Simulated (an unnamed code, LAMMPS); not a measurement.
## Amorphous TiO2 (84 atoms): a reference run and its variants

Density of this cell: 3.25 g/cm³. The cell holds 84 atoms: 28 Ti and 56 O. Its edges and angles: a = 10.458 Å, b = 10.458 Å, c = 10.458 Å, α = 90.0°, β = 90.0°, γ = 90.0°. 84 atoms (28 Ti, 56 O) placed at random at 3.55 g/cm³, melted at 5000 K for 10 ps at fixed volume with the Morse and Coulomb pair potential with partial charges (Pedone, Malavasi, Menziani, Cormack and Segre, J. Phys. Chem. B 110, 11780 (2006)). Quenched from 5000 K to 300 K at 10 K/ps and fixed volume, held 10 ps at zero pressure.

Geometry: as built.

Reference run: Kohn-Sham DFT, PBE, PAW (set soft_2), plane waves (unnamed code), cutoff 420 eV, Γ point, fixed occupations.

| Item | Value |
| --- | --- |
| r.m.s. force component | 0.9207 eV/Å |
| pressure | 5.978 GPa |
| gap (highest filled to lowest empty level) | 2.575 eV |
| SCF cycles | 12 |
| time | 8.7 s on 4 threads of AMD EPYC 9R45, shared host |

Variants, in no order:
A. k-mesh 2×2×2
B. cutoff 200 eV
C. functional LDA
D. functional PBEsol

Q: Order the variants from the smallest to the largest r.m.s. change of the forces.

A, D, C, B.

| variant | Δ force, r.m.s. (meV/Å) | share of r.m.s. force (%) |
| --- | --- | --- |
| A. k-mesh 2×2×2 | 11.8 | 1.28 |
| D. functional PBEsol | 71.8 | 7.80 |
| C. functional LDA | 147 | 15.9 |
| B. cutoff 200 eV | 770 | 83.7 |

[Hosts, paths, dates, database ids (printed as entryN), source tags and the programs' standing remarks are cut or masked in the printed files.]
